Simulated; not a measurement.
# The self-interstitial Ga_i (6-fold void) in GaN (P6_3mc) at charge +3

One charge state (+3) of a self-interstitial in GaN (P6_3mc), run in a cell of 72 host atoms with 1 Ga put in.

Program: an electronic-structure code. Level of theory: plane-wave PAW DFT, r2SCAN and HSE06; relaxation and single points of a defect supercell at fixed charge in a uniform background. Results are calculated unless marked as measured.

**1. The starting structure**

The cell holds 73 atoms: 37 Ga and 36 N. Its edges and angles: a = 9.549 Å, b = 9.549 Å, c = 10.367 Å, α = 90.0°, β = 90.0°, γ = 120.0°. It derives from GaN (space group P6_3mc). Nearest the centre at fractional (0.721, 0.776, 0.344): Ga73 at 0.00 Å, N43 at 1.87 Å, Ga41 at 1.87 Å, N67 at 1.87 Å, Ga65 at 1.87 Å, N68 at 1.87 Å, Ga66 at 1.87 Å, N35 at 2.91 Å. The cell carries charge +3.

Structure file:

```xyz
73
Lattice="9.5493 0.0000 0.0000 -4.7746 8.2699 0.0000 0.0000 0.0000 10.3672" Properties=species:S:1:pos:R:3 pbc="T T T"
Ga    1.5915    0.9189    2.5871
Ga    0.0000    1.8377    5.1789
N     1.5915    0.9189    4.5403
N     0.0000    1.8377    1.9485
Ga    1.5915    0.9189    7.7707
Ga    0.0000    1.8377   10.3625
N     1.5915    0.9189    9.7239
N     0.0000    1.8377    7.1321
Ga    0.0000    3.6755    2.5871
Ga   -1.5916    4.5944    5.1789
N     0.0000    3.6755    4.5403
N    -1.5916    4.5944    1.9485
Ga    0.0000    3.6755    7.7707
Ga   -1.5916    4.5944   10.3625
N     0.0000    3.6755    9.7239
N    -1.5916    4.5944    7.1321
Ga   -1.5916    6.4322    2.5871
Ga   -3.1831    7.3510    5.1789
N    -1.5916    6.4322    4.5403
N    -3.1831    7.3510    1.9485
Ga   -1.5916    6.4322    7.7707
Ga   -3.1831    7.3510   10.3625
N    -1.5916    6.4322    9.7239
N    -3.1831    7.3510    7.1321
Ga    4.7747    0.9189    2.5871
Ga    3.1831    1.8377    5.1789
N     4.7747    0.9189    4.5403
N     3.1831    1.8377    1.9485
Ga    4.7747    0.9189    7.7707
Ga    3.1831    1.8377   10.3625
N     4.7747    0.9189    9.7239
N     3.1831    1.8377    7.1321
Ga    3.1832    3.6755    2.5871
Ga    1.5915    4.5944    5.1789
N     3.1832    3.6755    4.5403
N     1.5915    4.5944    1.9485
Ga    3.1832    3.6755    7.7707
Ga    1.5915    4.5944   10.3625
N     3.1832    3.6755    9.7239
N     1.5915    4.5944    7.1321
Ga    1.5916    6.4322    2.5871
Ga    0.0000    7.3510    5.1789
N     1.5916    6.4322    4.5403
N     0.0000    7.3510    1.9485
Ga    1.5916    6.4322    7.7707
Ga    0.0000    7.3510   10.3625
N     1.5916    6.4322    9.7239
N     0.0000    7.3510    7.1321
Ga    7.9577    0.9189    2.5871
Ga    6.3662    1.8377    5.1789
N     7.9577    0.9189    4.5403
N     6.3662    1.8377    1.9485
Ga    7.9577    0.9189    7.7707
Ga    6.3662    1.8377   10.3625
N     7.9577    0.9189    9.7239
N     6.3662    1.8377    7.1321
Ga    6.3662    3.6755    2.5871
Ga    4.7746    4.5944    5.1789
N     6.3662    3.6755    4.5403
N     4.7746    4.5944    1.9485
Ga    6.3662    3.6755    7.7707
Ga    4.7746    4.5944   10.3625
N     6.3662    3.6755    9.7239
N     4.7746    4.5944    7.1321
Ga    4.7746    6.4322    2.5871
Ga    3.1831    7.3510    5.1789
N     4.7746    6.4322    4.5403
N     3.1831    7.3510    1.9485
Ga    4.7746    6.4322    7.7707
Ga    3.1831    7.3510   10.3625
N     4.7746    6.4322    9.7239
N     3.1831    7.3510    7.1321
Ga    3.1831    6.4134    3.5637
```

The host's dielectric constants go in as inputs: (5.84, 5.84, 6.02) for the electrons alone, (10.10, 10.10, 11.18) with the ions, computed on the host (DFPT, PBEsol).

The cell's shortest repeat is 9.5 Å.

**2. Relaxation, r2SCAN**

Each atom starts 0.05 Å or so off its site in a random direction: a symmetric start keeps its symmetry, and would miss off-centre moves and Jahn–Teller distortions. Forces are taken at one point at (¼, ¼, ¼). The cell holds 3 electrons fewer than the neutral one, with a uniform background that keeps it neutral on the whole.

qp3.relax/input.yaml

```yaml
crystal:
  lattice:
    - [3.18308641, 0.0, 0.0]
    - [-1.5915432, 2.75663369, 0.0]
    - [0.0, 0.0, 5.18358056]
  atoms:
    - { symbol: Ga, position: [0.666667, 0.333333, 0.499108] }
    - { symbol: Ga, position: [0.333333, 0.666667, 0.999108] }
    - { symbol: "N", position: [0.666667, 0.333333, 0.875892] }
    - { symbol: "N", position: [0.333333, 0.666667, 0.375892] }
  supercell: [3, 3, 2]
  defects:
    - { interstitial: { symbol: Ga, position: [0.72109, 0.775513, 0.34375] } }
total_charge: 3
basis:
  ecutwfc: 500
  xc_grid: 2
hamiltonian:
  xc: r2scan
kpoints:
  mp_grid: { grid: [1, 1, 1], shift: [0.25, 0.25, 0.25] }
scf:
  occupations: { method: fixed }
  max_iter: 60
output:
  forces: true
  charged_corrections:
    epsilon: [5.84, 5.84, 6.02]
    static_epsilon: [10.1, 10.1, 11.18]
    defect_position: [0.72109, 0.775513, 0.34375]
relax:
  f_tol: 0.02
  max_steps: 60
  random_displacement: { amplitude: 0.05, seed: 1898 }
checkpoint:
  write: "../qp3.relax.run"
  compress: false
  write_wavefunctions: true
  write_every: 100000
```

Launch:

```bash
> dft run input.yaml --threads 32 --pin off --max-ram 84787MiB --backend cuda --events-out ev --progress --plain --runs-dir out --max-vram 78GiB
```

Numbers of over 12 decimals in the logs are rounded to 6 here.

The log of the run:

```text
[... repeated set-up lines and file paths are left out, and long positions are rounded to six places ...]
Engine: dft, aarch64-unknown-linux-gnu
Pseudopotentials: kind: paw
Pseudopotential: Ga, paw, valence charge 13, recommended cutoff 500 eV (meta_gga), Ga.paw
Pseudopotential: N, paw, valence charge 5, recommended cutoff 500 eV (meta_gga), N.paw
Functional definition: r2SCAN
  parameter k0 = 0.174
  parameter k1 = 0.065
  parameter a1 = 4.9479
  exchange = r2scan_x(k0 = k0, k1 = k1, a1 = a1)
  correlation = r2scan_c
[...]
Crystal: 73 atoms, lattice volume = 818.710 Å³
Basis set: ecut = 500 eV, 20899 PW (Γ), exchange–correlation on 144×144×160 points (8 copies of the dense FFT grid, shifted against one another)
Bands: 402, of which v1, the nominal top of the filled ones, is band 329 counted from 1 (328 counted from 0)
Symmetry: 1 space group operations
k-points: 1
Non-local potential: Ga, projectors of the file, l = 0: 2, l = 1: 2, l = 2: 3, l = 3: 1
Non-local potential: N, projectors of the file, l = 0: 2, l = 1: 2, l = 2: 1
PAW form: soft (Blöchl's): semilocal exchange-correlation on the pseudo side does not see the compensation charge
PAW frozen core: Ga, regenerated for the run's functional (the file was generated under x = pbe(κ = 0.804, μ = 0.219515), c = pbe(β = 0.066725))
PAW frozen core: N, regenerated for the run's functional (the file was generated under x = pbe(κ = 0.804, μ = 0.219515), c = pbe(β = 0.066725))
PAW one-centre angular grid: Ga, 590 points (default); XC on 160 Gauss nodes
PAW one-centre angular grid: N, 302 points (default); XC on 160 Gauss nodes
Initial density: superposition of atomic densities (neutral atoms scaled as one to the charged cell's electrons: chi_scale 0, normalization atom), corrected by the library's trained network
Initial wavefunctions: pseudopotential atomic-orbital guess
[...]
Functional: x = r2scan, c = r2scan; τ floored in thin density (d = 2e-4 eV/Å³)
SCF iter   1: F=—  HF=-154158.963423 eV  |Δ(HF+E_count)|=         —  Δρ=3.32e-2  dr2=5.65e0  dr2_τ=3.19e0  Hψ=1385
preconditioner: auto → Resta (q_TF=auto, 2.631 Å⁻¹)  ε∞=4.4  [insulator: Δε(μ)=2.023 eV  Ē_g=18.125 eV  n_scr=236 (ndim 8)  ℏωp=33.3 eV  f_vac=0.008  ε∞_Penn≈4.4]
SCF iter   2: F=—  HF=-154158.246780 eV  |Δ(HF+E_count)|=   7.17e-1  Δρ=1.22e-2  dr2=9.18e-1  dr2_τ=2.33e-2  Hψ=762
[...]
SCF iter   8: F=-154157.912893 eV  HF=-154157.912895 eV  |Δ(HF+E_count)|=   1.01e-5  Δρ=2.67e-5  dr2=5.30e-6  dr2_τ=6.69e-7  Hψ=1393
SCF 1 converged in 8 iterations: F = -154157.912893 eV  dr2 = 5.30e-6
  greatest PAW one-centre occupation: 0.996 electrons in one spin orbital (limit 2), on the Ga atom at site 72 (counted from 0), in its partial waves of l = 2
relax step   1: F+E_penalty+E_count = -154157.91289276 eV  Δ(F+E_penalty+E_count) = +0.000e0 eV  max|allowed force component| = 1.476e1 eV/Å  Δτ_max = 0.0000 Å  (8 SCF iters, dr2 threshold 1.00e-5 eV, accepted)
[... the SCF cycles and remarks between the steps are left out from here to the last step ...]
relax step   2: F+E_penalty+E_count = -154166.04227223 eV  Δ(F+E_penalty+E_count) = -8.129e0 eV  max|allowed force component| = 5.765e0 eV/Å  Δτ_max = 0.1949 Å  (7 SCF iters, dr2 threshold 1.00e-4 eV, accepted)
relax step   3: F+E_penalty+E_count = -154169.10742844 eV  Δ(F+E_penalty+E_count) = -3.065e0 eV  max|allowed force component| = 1.872e0 eV/Å  Δτ_max = 0.1867 Å  (7 SCF iters, dr2 threshold 1.00e-4 eV, accepted)
relax step   4: F+E_penalty+E_count = -154169.60529288 eV  Δ(F+E_penalty+E_count) = -4.979e-1 eV  max|allowed force component| = 1.330e0 eV/Å  Δτ_max = 0.2000 Å  (6 SCF iters, dr2 threshold 1.00e-4 eV, accepted)
relax step   5: F+E_penalty+E_count = -154169.88911061 eV  Δ(F+E_penalty+E_count) = -2.838e-1 eV  max|allowed force component| = 6.747e-1 eV/Å  Δτ_max = 0.2000 Å  (6 SCF iters, dr2 threshold 1.00e-4 eV, accepted)
relax step   6: F+E_penalty+E_count = -154170.01923732 eV  Δ(F+E_penalty+E_count) = -1.301e-1 eV  max|allowed force component| = 7.800e-2 eV/Å  Δτ_max = 0.2000 Å  (6 SCF iters, dr2 threshold 1.00e-4 eV, accepted)
[...]
SCF iter   1: F=—  HF=-154170.001615 eV  |Δ(HF+E_count)|=         —  Δρ=2.75e-3  dr2=2.30e-2  dr2_τ=5.48e-2  Hψ=913
[...]
SCF iter   8: F=-154170.023241 eV  HF=-154170.023241 eV  |Δ(HF+E_count)|=   2.76e-8  Δρ=1.71e-6  dr2=2.22e-8  dr2_τ=1.74e-9  Hψ=1288
SCF 7 converged in 8 iterations: F = -154170.023241 eV  dr2 = 2.22e-8
relax step   7: F+E_penalty+E_count = -154170.02324051 eV  Δ(F+E_penalty+E_count) = -4.003e-3 eV  max|allowed force component| = 1.353e-2 eV/Å  Δτ_max = 0.0348 Å  (8 SCF iters, accepted)
[...]
NSCF: frozen V_eff on 1 k-points
the band table was solved once a step of the walk had ended and its energy, with any forces and stress, was formed, with the checks that follow a solve (1957 applications of the Hamiltonian). They found nothing against the state; [...]
[...]
iter 1 solved again at ethr=3.75e-12 eV; its pass at ethr=3.10e-3 eV (dr2=2.47e-8 eV) is discarded
SCF iter   1: F=—  HF=-154170.023241 eV  |Δ(HF+E_count)|=         —  Δρ=1.71e-6  dr2=2.22e-8  dr2_τ=1.74e-9  Hψ=1447
[...]
SCF iter   2: F=-154170.023241 eV  HF=-154170.023241 eV  |Δ(HF+E_count)|=  1.75e-10  Δρ=6.63e-7  dr2=2.89e-9  dr2_τ=5.44e-10  Hψ=1064
SCF 8 converged in 2 iterations: F = -154170.023241 eV  dr2 = 2.89e-9
[...]
NSCF: frozen V_eff on 1 k-points
the band table was solved once a step of the walk had ended and its energy, with any forces and stress, was formed, with the checks that follow a solve (1476 applications of the Hamiltonian). They found nothing against the state; [...]
SCF converged after 2 iterations
Free energy (F): -154170.023241 eV
Harris-Foulkes:  -154170.023241 eV  (|F-HF|=2.33e-9)
Internal energy: -154170.023241 eV  (E = F + TS)
E sigma→0 (E₀):  -154170.023241 eV
Fermi energy:    9.460169 eV
--- Per-component energies (eV) ---
  E_band       = -430.381349
  E_kinetic    = 8979.600134
  E_local      = -71712.775639  (includes V_loc(G=0)·N_el)
  E_nonlocal   = 17577.393379
  E_hartree    = 33174.696687
  E_xc         = -4421.369711
  E_vxc        = -5194.301138  (∫ρ·V_xc dr)
  E_paw        = -78948.124334  (= ΣΔE_a)
  E_vpaw       = -16712.573368  (= ΣTr[D̂ρ^β])
  E_aug_tail   = -0.000872  (compensation charges beyond the density's cutoff)
  E_vtau       = 282.882537  (kinetic-family band-sum trace: ∫τ·v_τ [+ j·A + Jᵃ·Aᵃ] dr)
  E_ewald      = -58794.214974
  E_core_change = -25.227910  (= ΣΔE_core)
  E_smearing   = -0.000000  (= −TS)
  E_closure    = -0.000000  (closes the sum)
  E_deformation_potential = 55.336132  (in the stress; not in F)
  Σ components = -154170.023241   (vs F -154170.023241, Δ=0.00e0)
--- Forces (eV/Å), atoms counted from 1 ---
  atom   1  Ga     0.00023868     0.00038511     0.00292420
  atom   2  Ga    -0.00095465     0.00081811    -0.00581558
  [... 4 atoms left out ...]
  [... 67 more lines of this table ...]
  max |Σ_I F_I| component: 4.18e-3 eV/Å
--- Charged-cell corrections in eV (Makov–Payne, q = +3.000 e, ε = [10.100, 10.100, 11.180]) ---
  F (periodic)     = -154170.023241  (uncorrected; the corrections below are reported, never added to it)
  E_corr1          = +1.889499  (monopole, q²α_M/2ε̄L, of the cell on which ε is isotropic)
  F Makov-Payne    = -154168.133742  (F + E_corr1; no measured alignment; for a localised charge, not one spread in a band: unchecked)
  no potential alignment in this run, which stands beside a crystal: run the host's input off dft write-host-input, and read the two finished runs by dft place-levels (neither reads a slab, a wire or a sheet, whose cell leaves a vacuum)
--- Band table (eV) ---
  k-point 0: bands = ["-7.3693", "-7.0769", "-7.0551", "-6.9011", "-6.7489", "-6.7228", "-6.5931", "-6.4976", "-6.4440", "-6.3944", [... rest cut ...]
--- Relaxed structure (7 steps of the walk, 7 accepted, 0 SCFs on fresh bases) ---
  F+E_penalty+E_count = -154170.02324051 eV   max|allowed force component| = 1.353e-2 eV/Å
  atoms:
    - { symbol: Ga, position: [0.221931, 0.113039, 0.249176] }
    - { symbol: Ga, position: [0.111039, 0.223877, 0.501734] }
    [... 4 atoms left out ...]
  [... 67 more lines of this table ...]
```

Wall time 8.3 s (1 × NVIDIA GB200 with 32 threads of Arm Neoverse V2, shared host); peak memory 1.7 GiB; 26 s of CPU time.

Relaxation path:

| step | energy less that of the first step (eV) | largest force component (eV/Å) |
| --- | --- | --- |
| 1 | 0.0000 | 14.7631 |
| 2 | -8.1294 | 5.7648 |
| 3 | -11.1945 | 1.8715 |
| 4 | -11.6924 | 1.3295 |
| 5 | -11.9762 | 0.6747 |
| 6 | -12.1063 | 0.0780 |
| 7 | -12.1103 | 0.0135 |

The atoms that moved most (Å, from the sites as typed, ahead of the random displacement, the mean shift of all atoms taken out):

| atom | dx | dy | dz | length |
| --- | --- | --- | --- | --- |
| Ga73 | -0.008 | -0.885 | 0.168 | 0.901 |
| Ga41 | -0.139 | 0.094 | -0.210 | 0.269 |
| Ga65 | 0.146 | 0.090 | -0.203 | 0.266 |
| Ga33 | 0.007 | -0.153 | -0.205 | 0.256 |
| Ga66 | -0.003 | 0.172 | 0.152 | 0.230 |
| Ga34 | -0.141 | -0.066 | 0.152 | 0.218 |
| Ga58 | 0.132 | -0.066 | 0.149 | 0.209 |
| N20 | 0.080 | 0.058 | -0.057 | 0.114 |

The largest force component ends at 0.0135 eV/Å, within the tolerance of 0.02 eV/Å. The energy fell by 12.11 eV, counted from the randomly displaced start.

Neighbours of Ga73 at the end:

| atom | distance (Å) |
| --- | --- |
| N43 | 1.934 |
| N35 | 1.938 |
| N67 | 1.938 |
| Ga41 | 2.408 |
| Ga33 | 2.418 |
| Ga65 | 2.420 |
| N36 | 2.517 |
| N68 | 2.522 |
| N60 | 2.540 |
| Ga34 | 2.555 |
| Ga66 | 2.557 |
| Ga58 | 2.558 |

**3. Levels and charges at this geometry**

The relaxed structure is kept and the sampling changed to a 2×2×2 shifted mesh. This run also reports how far each state near the gap is spread.

The sampling is now a 2×2×2 shifted mesh.

qp3.semi/input.yaml

```yaml
crystal:
  checkpoint: "../qp3.relax.run"
  host: checkpoint
total_charge: 3
basis:
  ecutwfc: 500
  xc_grid: 2
hamiltonian:
  xc: r2scan
kpoints:
  mp_grid: { grid: [2, 2, 2], shift: [0.5, 0.5, 0.5] }
scf:
  occupations: { method: fixed }
  max_iter: 60
output:
  forces: true
  charged_corrections:
    epsilon: [5.84, 5.84, 6.02]
    static_epsilon: [10.1, 10.1, 11.18]
    defect_position: [0.72109, 0.775513, 0.34375]
  eigenvalues: true
  eigenstates: { localisation: true }
checkpoint:
  read: "../qp3.relax.run"
  write: "../qp3.semi.run"
  compress: false
  write_wavefunctions: false
  write_every: 100000
```

The log of the run:

```text
[...]
crystal.checkpoint: the structure is that of <dir>, a `relax` run, at its step 7: its result, under r2scan at a charge of 3 e; 73 atoms read, 0 with a starting moment; crystal.structure_sha256 for this input is
[...]
device memory: the entry about to start is reckoned to put 14.8 GiB on a device that reports 172.3 GiB free (of which the cap on the GPU budget leaves the run 78.0 GiB)
GPU FFT provider: cuFFT
GPU libraries: cuBLAS 13.8.1, cuFFT 12.4.0, cuSOLVER 12.3.2
GPU matrix products: emulated (plane waves: as basis.precision tells), large ones in fixed point in workspaces of 1.00 GiB
Crystal: 73 atoms, lattice volume = 818.710 Å³
Basis set: ecut = 500 eV, 20899 PW (Γ), exchange–correlation on 144×144×160 points (8 copies of the dense FFT grid, shifted against one another)
Bands: 402, of which v1, the nominal top of the filled ones, is band 329 counted from 1 (328 counted from 0)
Symmetry: 1 space group operations
[...]
k-points: 4 of 8 (time reversal used)
[...]
Stability of the state it starts from, as read at its close in the unpolarized treatment: not read negative (Ritz values of 1 − χ₀K, real part plus size of imaginary part, from 1.0 to 1.2, by its mixing steps under no symmetry)
[...]
GPU buffer pool allocated for 414720 grid points (all kernels)
GPU transforms: local potential: pruned to the plane-wave sphere, on 72×72×75; band sums: pruned to the plane-wave sphere, on 72×72×80
[...]
SCF iter   7: F=-154168.385426 eV  HF=-154168.385426 eV  |Δ(HF+E_count)|=   1.79e-8  Δρ=3.53e-6  dr2=9.43e-8  dr2_τ=1.47e-8  Hψ=8637
SCF 1 converged in 7 iterations: F = -154168.385426 eV  dr2 = 9.43e-8
[...]
SCF converged after 7 iterations
Free energy (F): -154168.385426 eV
[...]
Internal energy: -154168.385426 eV  (E = F + TS)
E sigma→0 (E₀):  -154168.385426 eV
Fermi energy:    9.673635 eV
[...]
--- Forces (eV/Å), atoms counted from 1 ---
  atom   1  Ga    -0.01223732     0.00577153     0.01116424
  atom   2  Ga     0.01092269    -0.00807974    -0.00757568
  [... 4 atoms left out ...]
  [... 67 more lines of this table ...]
  max |Σ_I F_I| component: 4.34e-3 eV/Å
[...]
F Makov-Payne    = n/a  (the rows are of the electrons' constant alone; dft place-levels tells what screens the charge)
[...]
--- Band table (eV) ---
[...]
```

The job ended after 3.7 s (1 × NVIDIA GB200 with 32 threads; peak memory 1.6 GiB; 27 s of CPU time).

Under r2SCAN at a 2×2×2 shifted mesh the largest force component on this structure is 0.06 eV/Å.

From eigenstates.tsv, first k-point; energies on the run's zero. The participation number counts the atoms that a state is spread over, of 73; bands count from 0.

| spin | band | energy (eV) | occupation | participation | largest share on | share |
| --- | --- | --- | --- | --- | --- | --- |
| both | 323 | 9.079 | 2.00 | 38.8 | N7 | 0.05 |
| both | 324 | 9.148 | 2.00 | 38.5 | N48 | 0.05 |
| both | 325 | 9.162 | 2.00 | 42.0 | N47 | 0.04 |
| both | 326 | 9.208 | 2.00 | 39.0 | N31 | 0.04 |
| both | 327 | 9.413 | 2.00 | 42.8 | N4 | 0.04 |
| both | 328 | 9.482 | 2.00 | 36.3 | N7 | 0.05 |
| both | 329 | 12.633 | 0.00 | 9.6 | Ga73 | 0.28 |
| both | 330 | 13.655 | 0.00 | 61.9 | Ga73 | 0.04 |
| both | 331 | 14.179 | 0.00 | 46.0 | N67 | 0.05 |
| both | 332 | 14.296 | 0.00 | 51.6 | Ga41 | 0.05 |
| both | 333 | 14.472 | 0.00 | 61.3 | Ga58 | 0.04 |

Under r2SCAN at the first k-point of a 2×2×2 shifted mesh, the highest filled state is spread over 36 of 73 atoms, and the lowest empty one, 3.15 eV above it, is spread over 10 of 73 atoms.

(Continued in part 2 of 2.)

[Logs are printed without paths, hosts, clocks, repeated set-up lines and the standing remarks that a program may print on its own settings, such as how far it seeks lower states.]

[Hosts, paths, dates, database ids (printed as entryN), source tags and the programs' standing remarks are cut or masked in the printed files.]

[A defect's name tells the site on which it was built; relaxed atoms can leave that site.]

[For some hosts the program warned that the k-mesh of the response run may be too coarse for force constants and the static dielectric constant; such warnings are not shown here.]
